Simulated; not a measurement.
# Calculated records

```cif
data_snse2
_symmetry_space_group_name_H-M 'P 1'
_symmetry_Int_Tables_number 1
_cell_length_a 3.8110
_cell_length_b 3.8110
_cell_length_c 18.0557
_cell_angle_alpha 90.000
_cell_angle_beta 90.000
_cell_angle_gamma 120.000
_cell_volume 227.10
loop_
_atom_site_label
_atom_site_type_symbol
_atom_site_fract_x
_atom_site_fract_y
_atom_site_fract_z
_atom_site_occupancy
Se1 Se 0.33333 0.66667 0.58743 1
Sn2 Sn 0.00000 0.00000 0.50000 1
Se3 Se 0.66667 0.33333 0.41257 1
_calc_subject 'Monolayer T-SnSe2: surface electronic structure'
_calc_method 'DFT, PBEsol, plane-wave PAW, scalar-relativistic; PAW set soft_1'
_calc_program 'unnamed code'
_calc_settings_of_one_run 'cutoff 420 eV, 12×12×1 k-mesh, Fermi-Dirac occupations, smearing width 0.02 eV, photon energies (21.2, 150, 1486.7, 5414.7, 5950) eV, gaussian fwhm 0.6 eV, lorentzian fwhm at zero 0.1 eV, sample temperature 20 K, light linear, analyser angle 10 deg from the beam (unpolarised) or the polarisation (linear), emission gaussian fwhm 0.3 eV, emission angle 60 deg from the normal, DOS method Gaussian, spectral half width 0.2 eV, supercell matrix ([1, 0, 0], [0, 1, 0], [0, 0, 1]), primitive lattice ([3.811, 0.0, 0.0], [-1.9055, 3.300423, 0.0], [0.0, 0.0, 18.055728]) Å, paw, PAW set soft 1'
_calc_cost '3 runs, 19 s in all on 4 threads of Arm Neoverse V1, shared host (the runs of this entry)'
_calc_notes 'At 1486.7 eV the valence spectrum has its highest listed peaks within 13 eV at 0.7 eV (Se 4p), 2.4 eV (Se 4p), 3.9 eV (Se 4p), 6.9 eV (Sn 5s) and 11.8 eV (Se 4s), and the deeper Sn 4d line at 21.0 eV is higher still (without the spin–orbit splitting that a measurement shows). Spin–orbit coupling is left out, which matters for the heavy atoms here. The affinity uses the Kohn–Sham gap, which is too small, so the true affinity is lower and the true ionisation potential usually higher.'
_calc_ionisation_potential '6.03 eV'
_calc_electron_affinity_kohn_sham '5.25 eV'
```

[Logs are printed without paths, hosts, clocks, repeated set-up lines and the standing remarks that a program may print on its own settings, such as how far it seeks lower states.]

[Hosts, paths, dates, database ids (printed as entryN), source tags and the programs' standing remarks are cut or masked in the printed files.]

[Maps of the electrostatic potential energy from the program leave out the sawtooth potential of an applied field or a dipole correction, so their vacuum need not be flat; work functions include it.]
